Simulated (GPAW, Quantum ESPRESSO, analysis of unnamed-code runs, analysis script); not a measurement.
## AlP (F-43m):Be_Al, transition levels from a 54-atom cell (GPAW)

At which Fermi levels does Be_Al in AlP (F-43m) change its charge? Model: a cell of 54 host atoms with 1 Al taken out and 1 Be put in.

Main program and level: GPAW 26.7.0; GPAW plane-wave PAW DFT, PBEsol.

**1. The structure**

The cell holds 54 atoms: 26 Al, 27 P and 1 Be. Cell: a = 11.598 Å, b = 11.598 Å, c = 11.598 Å, α = 60.0°, β = 60.0°, γ = 60.0°. It derives from AlP (space group F-43m). Nearest the centre at fractional (0.333, 0.667, 0.667): Be35 at 0.00 Å, P30 at 2.37 Å, P34 at 2.37 Å, P18 at 2.37 Å, P36 at 2.37 Å, Al23 at 3.87 Å, Al31 at 3.87 Å, Al5 at 3.87 Å.

As a file:

```xyz
54
Lattice="0.0000 8.2014 8.2014 8.2014 0.0000 8.2014 8.2014 8.2014 0.0000" Properties=species:S:1:pos:R:3 pbc="T T T"
Al    0.0000    0.0000    0.0000
P     1.3669    1.3669    1.3669
Al    2.7338    2.7338    0.0000
P     4.1007    4.1007    1.3669
Al    5.4676    5.4676    0.0000
P     6.8345    6.8345    1.3669
Al    2.7338    0.0000    2.7338
P     4.1007    1.3669    4.1007
Al    5.4676    2.7338    2.7338
P     6.8345    4.1007    4.1007
Al    8.2014    5.4676    2.7338
P     9.5683    6.8345    4.1007
Al    5.4676    0.0000    5.4676
P     6.8345    1.3669    6.8345
Al    8.2014    2.7338    5.4676
P     9.5683    4.1007    6.8345
Al   10.9352    5.4676    5.4676
P    12.3020    6.8345    6.8345
Al    0.0000    2.7338    2.7338
P     1.3669    4.1007    4.1007
Al    2.7338    5.4676    2.7338
P     4.1007    6.8345    4.1007
Al    5.4676    8.2014    2.7338
P     6.8345    9.5683    4.1007
Al    2.7338    2.7338    5.4676
P     4.1007    4.1007    6.8345
Al    5.4676    5.4676    5.4676
P     6.8345    6.8345    6.8345
Al    8.2014    8.2014    5.4676
P     9.5683    9.5683    6.8345
Al    5.4676    2.7338    8.2014
P     6.8345    4.1007    9.5683
Al    8.2014    5.4676    8.2014
P     9.5683    6.8345    9.5683
Be   10.9352    8.2014    8.2014
P    12.3020    9.5683    9.5683
Al    0.0000    5.4676    5.4676
P     1.3669    6.8345    6.8345
Al    2.7338    8.2014    5.4676
P     4.1007    9.5683    6.8345
Al    5.4676   10.9352    5.4676
P     6.8345   12.3020    6.8345
Al    2.7338    5.4676    8.2014
P     4.1007    6.8345    9.5683
Al    5.4676    8.2014    8.2014
P     6.8345    9.5683    9.5683
Al    8.2014   10.9352    8.2014
P     9.5683   12.3020    9.5683
Al    5.4676    5.4676   10.9352
P     6.8345    6.8345   12.3020
Al    8.2014    8.2014   10.9352
P     9.5683    9.5683   12.3020
Al   10.9352   10.9352   10.9352
P    12.3020   12.3020   12.3020
```

The host's dielectric constants go in as inputs: 8.58 for the electrons alone, 10.80 with the ions, from a response run on this crystal (DFPT, PBEsol, ph.x of Quantum ESPRESSO) at that run's own cell.

The cell's shortest repeat is 11.6 Å.

**2. GPAW: the charge states**

Each charge needs its own total energy at its own relaxed structure. GPAW starts from the structures that Quantum ESPRESSO relaxed in the same cell. A uniform background keeps charged cells neutral.

Method: GPAW plane-wave PAW DFT, PBEsol. One state in full; the table below says how the others differ.

Contents of run.py:

```python
import numpy as np
from ase.io import read, write
from ase.parallel import parprint, world
from gpaw import GPAW, PW
from gpaw import setup_paths
from ase.optimize import BFGS

setup_paths.insert(0, '.')
atoms = read('POSCAR')
calc = GPAW(mode=PW(550),
            xc='PBEsol',
            kpts=[[0.25, 0.25, 0.25]],
            charge=-1,
            occupations={'name': 'fermi-dirac', 'width': 0.001},
            nbands=116,
            convergence={'density': 1e-05, 'forces': 0.001},
            maxiter=150,
            symmetry='off',
            txt='gpaw.txt')
atoms.calc = calc
opt = BFGS(atoms, trajectory='relax.traj', logfile='-')
done = opt.run(fmax=0.025, steps=80)
parprint('Converged:', done)
energy = atoms.get_potential_energy()
forces = atoms.get_forces()
parprint(f'Energy: {energy:.6f} eV, largest force {np.linalg.norm(forces, axis=1).max():.4f} eV/A')
calc.write('gs.gpw')
write('final.xyz', atoms)
for s in range(calc.get_number_of_spins()):
    parprint('Levels (eV), spin', s, calc.get_eigenvalues(kpt=0, spin=s)[-16:].round(3))
field = calc.get_electrostatic_potential()
if world.rank == 0:
    np.save('potential.npy', field)
field = calc.get_pseudo_density()
if world.rank == 0:
    np.save('density.npy', field)
```

Contents of POSCAR:

```
Al P  Al P  Al P  Al P  Al P  Al P  Al P  Al P  Al P  Al P  Al P  Al P  Al P  Al P  Al P  Al P  Al P  Be P  Al P  Al P  Al P  Al P  Al P  Al P  Al P  Al P  Al P 
 1.0000000000000000
     0.0000000000000000    8.2013631478790092    8.2013631478790092
     8.2013631478790092    0.0000000000000000    8.2013631478790092
     8.2013631478790092    8.2013631478790092    0.0000000000000000
 Al  P   Al  P   Al  P   Al  P   Al  P   Al  P   Al  P   Al  P   Al  P   Al  P   Al  P   Al  P   Al  P   Al  P   Al  P   Al  P   Al  P   Be  P   Al  P   Al  P   Al  P   Al  P   Al  P   Al  P   Al  P   Al  P   Al  P  
   1   1   1   1   1   1   1   1   1   1   1   1   1   1   1   1   1   1   1   1   1   1   1   1   1   1   1   1   1   1   1   1   1   1   1   1   1   1   1   1   1   1   1   1   1   1   1   1   1   1   1   1   1   1
Direct
  0.0005398357194334 -0.0006280799543736 -0.0006136109309100
  0.0836152308403613  0.0832419149127094  0.0833264583887626
[... 2 atom lines left out ...]
  0.0027377964514757 -0.0059044277314090  0.6682158777204976
[... 11 atom lines left out ...]
  0.0028856719459088  0.6683279966226970  0.6685289404881293
  0.0983204867105034  0.7453850164697189  0.7457682015990545
[... 4 atom lines left out ...]
  0.3351549238558023 -0.0065374172686917  0.6681553322870044
[... 5 atom lines left out ...]
  0.3350951479205517  0.3357536331317303  0.6686706417778875
  0.4123303023796147  0.4306387281030015  0.7461404671532766
  0.3352283004230510  0.6682628711476404 -0.0064832006985016
[... 1 atom line left out ...]
  0.3354321219961563  0.6686748615386415  0.3360197067487106
  0.4128053569612332  0.7457849443273232  0.4312691495475527
  0.3331098617931770  0.6655722998974504  0.6661755763243803
  0.4117421521235029  0.7442577187880161  0.7443944949897736
[... 16 atom lines left out ...]
  0.6608239553145039  0.6681301835396731  0.6680787065438496
  0.7509773182674743  0.7491793564464791  0.7492258298168472
```

The run is started by

```
> gpaw-setup -f PBEsol Al Be P
> OMP_NUM_THREADS=1 mpirun -n 8 gpaw python run.py > stdout
```

Log:

```text
[shortened: banners, details of potentials and solvers, and blank lines are left out]
Input parameters:
  mode=PW(ecut=550.0),
  charge=-1,
  convergence={'density': 1e-05, 'forces': 0.001},
  kpts=KPoints(kpts=array([[0.25, 0.25, 0.25]])),
  maxiter=150,
  nbands=116,
  occupations=Occupations(name='fermi-dirac', width=0.001),
  symmetry=Symmetry(point_group=False, time_reversal=False),
  xc=XC(name='PBEsol')
Atoms  # Å, Bohr magnetons
|    | symbol |         x |         y |         z |    initial magnetic moments |
|  0 |     Al | -0.010184 | -0.000605 | -0.000724 | ( 0.0000,  0.0000,  0.0000) |
[...]
Unit cell  # Å
| periodic |        x |        y |        z |   lengths |    angles |
|      yes | 0.000000 | 8.201363 | 8.201363 | 11.598479 | 60.000000 |
|      yes | 8.201363 | 0.000000 | 8.201363 | 11.598479 | 60.000000 |
|      yes | 8.201363 | 8.201363 | 0.000000 | 11.598479 | 60.000000 |
Number of symmetries: 1
|   | kind |            matrix            |
| 0 |  E   |  1, 0, 0,  0, 1, 0,  0, 0, 1 |
BZ-sampling:
  Number of BZ points: 1
  Number of IBZ points: 1
K-points  # in reciprocal-cell coordinates
|   |                                coordinates |     weight |
| 0 | (  0.25000000,   0.25000000,   0.25000000) | 1.00000000 |
Plane wave coefficients: 32295
Cutoff: 550.0 eV
Spin-components: 1 (collinear spins)
Bands:           116
Projectors:      270
Spin-degeneracy: 2
Datatype:        complex128
Density:
  Valence electrons: 215.0
  Components: 1
  Grid points: [63 63 63]
  Charge: -1.0  # |e|
Potential:
  Grid points: [63 63 63]
species:
  Al:
    valence: 3
[...]
|iter:   2| | -291.609418 | -1.98 | -0.78 |      |
|iter:   3| | -285.762997 | -1.33 | -0.81 |      |
|iter:   4| | -286.409437 | -1.29 | -1.46 |      |
[...]
|iter:  12| | -285.217143c| -7.59c| -4.54 |      |
|iter:  13| | -285.217143c| -8.15c| -5.00 |      |
|iter:  14| | -285.217143c| -8.61c| -5.53c|      |
|iter:  15| | -285.217143c| -9.27c| -5.75c|-3.73c|
Converged in 15 steps
[...]
Energy contributions relative to reference atoms: (reference = -422484.924493)
Energy contributions:
  Kinetic:         401.465313
  Coulomb:        -338.885723
  Zero:             -0.518374
  External:          0.000000
  Xc:             -347.278360
  Entropy:          -0.000000
[...]
Free energy:    -285.217143
  Extrapolated:   -285.217143
[...]
Fermi level: 5.551
[...]
| band index |      eig [eV] | occ [0-2] |
|          0 |        -7.265 |     2.000 |
[...]
Gap: 2.023 eV
[...]
Forces  # eV/Ang
|        x |        y |        z |
|  0.00141 | -0.00017 | -0.00120 |  # Al   0
[...]
SCF iterations
|iter     | |      energy | eigst |  dens |force |
[...]
Converged in 8 steps
[...]
Energy contributions relative to reference atoms: (reference = -422484.924493)
Energy contributions:
  Kinetic:         401.263099
  Coulomb:        -338.713031
  Zero:             -0.518400
  External:          0.000000
  Xc:             -347.249367
  Entropy:          -0.000000
[...]
Free energy:    -285.217699
  Extrapolated:   -285.217699
[...]
Fermi level: 5.551
[...]
| band index |      eig [eV] | occ [0-2] |
|          0 |        -7.265 |     2.000 |
[...]
Gap: 2.021 eV
[...]
Forces  # eV/Ang
|        x |        y |        z |
| -0.00030 |  0.00093 |  0.00073 |  # Al   0
[key lines of the parts left out:]
dipole moment: (160.960519, -29.275196, -29.558849)  # |e|*Ang
```

The job ended after 41 s (8 MPI ranks of AMD EPYC 9B45 (Zen 5), shared host; peak memory 2.8 GiB; 5.4 min of CPU time).

The runs, on 8 MPI ranks of AMD EPYC 9B45 (Zen 5), shared host:

```tsv
charge	moment held (μB)	k-points	occupations	outcome	force calls	largest force component (eV/Å)	time
−1	no spin	one point at (¼, ¼, ¼)	0.001 eV wide	converged	3	0.012	41 s
−1	no spin	2×2×2 shifted by half a step	0.001 eV wide	converged	1	0.12	2.9 min
0	1	one point at (¼, ¼, ¼)	0.001 eV wide	converged	3	0.012	90 s
0	1	2×2×2 shifted by half a step	0.001 eV wide	converged	1	0.16	6.7 min
```

**3. Corrections and levels**

A charged cell interacts with its periodic copies and the background. The energy of a point charge, screened by the host's static dielectric constant, removes the leading part. The potential at far atoms (Gaussian weight of 0.7 Å), less the host's and less the model's, gives a shift, which enters times the charge.

The host is the defect-free supercell at the same k-points; band edges come from the unit cell, dense mesh. Chemical potentials: Al (fcc), Be (hcp) and P (black phosphorus), in the same program.

GPAW, by state, in eV:

```tsv
charge	moment (μB)	energy over the host, electrons at the valence top	point-charge term	shift at far sites	its spread	correction
−1	0	1.595	0.186	-0.032	0.016	0.218
0	1	1.732	0.000	-0.102	0.016	0.000
```

Potentials at atomic sites for charge −1, some of the atoms:

```tsv
atom	distance from the model charge, at the starting site (Å)	potential less the host's (eV)	point-charge model (eV)
P36	2.209	0.277	0.243
P30	2.231	0.264	0.238
Al33	3.812	-0.011	0.015
Al5	3.817	-0.018	0.015
Al21	3.820	-0.018	0.014
Al25	3.823	-0.018	0.014
P12	4.523	-0.063	-0.027
P6	4.527	-0.064	-0.027
P48	4.530	-0.064	-0.027
P52	4.533	-0.064	-0.028
Al39	5.459	-0.120	-0.062
Al7	5.461	-0.121	-0.062
P54	5.954	-0.060	-0.052
P32	5.956	-0.061	-0.052
Al41	6.692	-0.106	-0.063
Al9	6.695	-0.110	-0.063
P10	7.098	-0.114	-0.065
P2	7.101	-0.113	-0.077
```

Levels between the charges obtained, the lowest state of each, in eV from the valence top:

```tsv
level	corrected	uncorrected
(0/−1)	0.081	-0.137
```

Limit set by the element alone; other compounds of these elements are not counted. Chemical potentials from the elements' reference states: Al 0.00 eV, P -1.14 eV, Be 0.00 eV. Formation energy by charge state (Al-rich; gap 1.45 eV):

```tsv
charge	at valence top (eV)	at conduction bottom (eV)	correction included (eV)
0	1.62	1.62	0.00
−1	1.70	0.25	0.22
```

```
Fermi level (eV)  lowest formation energy (eV)
            0.00                          1.62
            0.13                          1.57
            0.26                          1.43
            0.39                          1.30
            0.53                          1.17
            0.66                          1.04
            0.79                          0.91
            0.92                          0.78
            1.05                          0.64
            1.18                          0.51
            1.31                          0.38
            1.45                          0.25
```

Limit set by the element alone; other compounds of these elements are not counted. Chemical potentials from the elements' reference states: P 0.00 eV, Al -1.14 eV, Be 0.00 eV. Formation energy by charge state (P-rich; gap 1.45 eV):

```tsv
charge	at valence top (eV)	at conduction bottom (eV)	correction included (eV)
0	0.47	0.47	0.00
−1	0.56	-0.89	0.22
```

Fermi level (eV), lowest formation energy (eV) and a bar from the least value:
```
     0.00       0.47 ##############################
     0.13       0.42 #############################
     0.26       0.29 ##########################
     0.39       0.16 #######################
     0.53       0.03 ####################
     0.66      -0.10 #################
     0.79      -0.23 ##############
     0.92      -0.37 ############
     1.05      -0.50 #########
     1.18      -0.63 ######
     1.31      -0.76 ###
     1.45      -0.89
```

**4. Summary of results**

- gap of the host: 1.45 eV
- formation energy at charge minus 1, Fermi level at the valence top, the exchanged atoms from their elements: 1.70 eV

With GPAW, Be_Al has (0/−1) at 0.08 eV from the valence top, in doubt (see the remarks), in a gap of 1.45 eV (charges −1 to 0 were run). The largest correction, 0.218 eV at charge −1, is 0.186 eV from the point charge and 0.032 eV from the shift. (0/−1) stands at 0.08 eV corrected and at -0.03 eV with the shift of the neutral cell alone; the second value is within 0.25 eV of a band edge or past it. The correction assumes a bound carrier. (0/−1) lies within 0.15 eV of a band edge, inside the error of the method. At charge 0 the farther half of the atoms holds 41 % of the site moments, so the unpaired carrier is spread over the cell. At charge 0 the lowest empty level stands within 0.1 eV of the host's valence top or under it, so that hole isn't clearly bound. At the relaxations' single k-point the defect-free supercell missed the unit cell's energy by 0.09 eV an atom, so the energies were taken again on a 2×2×2 mesh, where forces reach 0.16 eV/Å: the structures are not quite minima there. Under P-rich conditions the lowest formation energy of the charges run is negative for Fermi levels from 0.56 to 1.45 eV. The foreign element is taken from its own standard phase; compounds that it forms with the host's elements would lower its chemical potential, for oxides and fluorides by several eV, and raise these energies as much. Limits: PBEsol makes the gap too small and tends to spread out bound carriers; force components of up to 0.16 eV/Å remain in a run at the final settings.

[Logs are printed without paths, hosts, clocks, repeated set-up lines and the standing remarks that a program may print on its own settings, such as how far it seeks lower states.]

[Hosts, paths, dates, database ids (printed as entryN), source tags and the programs' standing remarks are cut or masked in the printed files.]

[Where a table of states has a column of steps, it counts the stored structures, which are thinned; the runs took as many ionic steps or more.]

[For some hosts the program warned that the k-mesh of the response run may be too coarse for force constants and the static dielectric constant; such warnings are not shown here.]

[This study's Quantum ESPRESSO runs used version 7.5.]
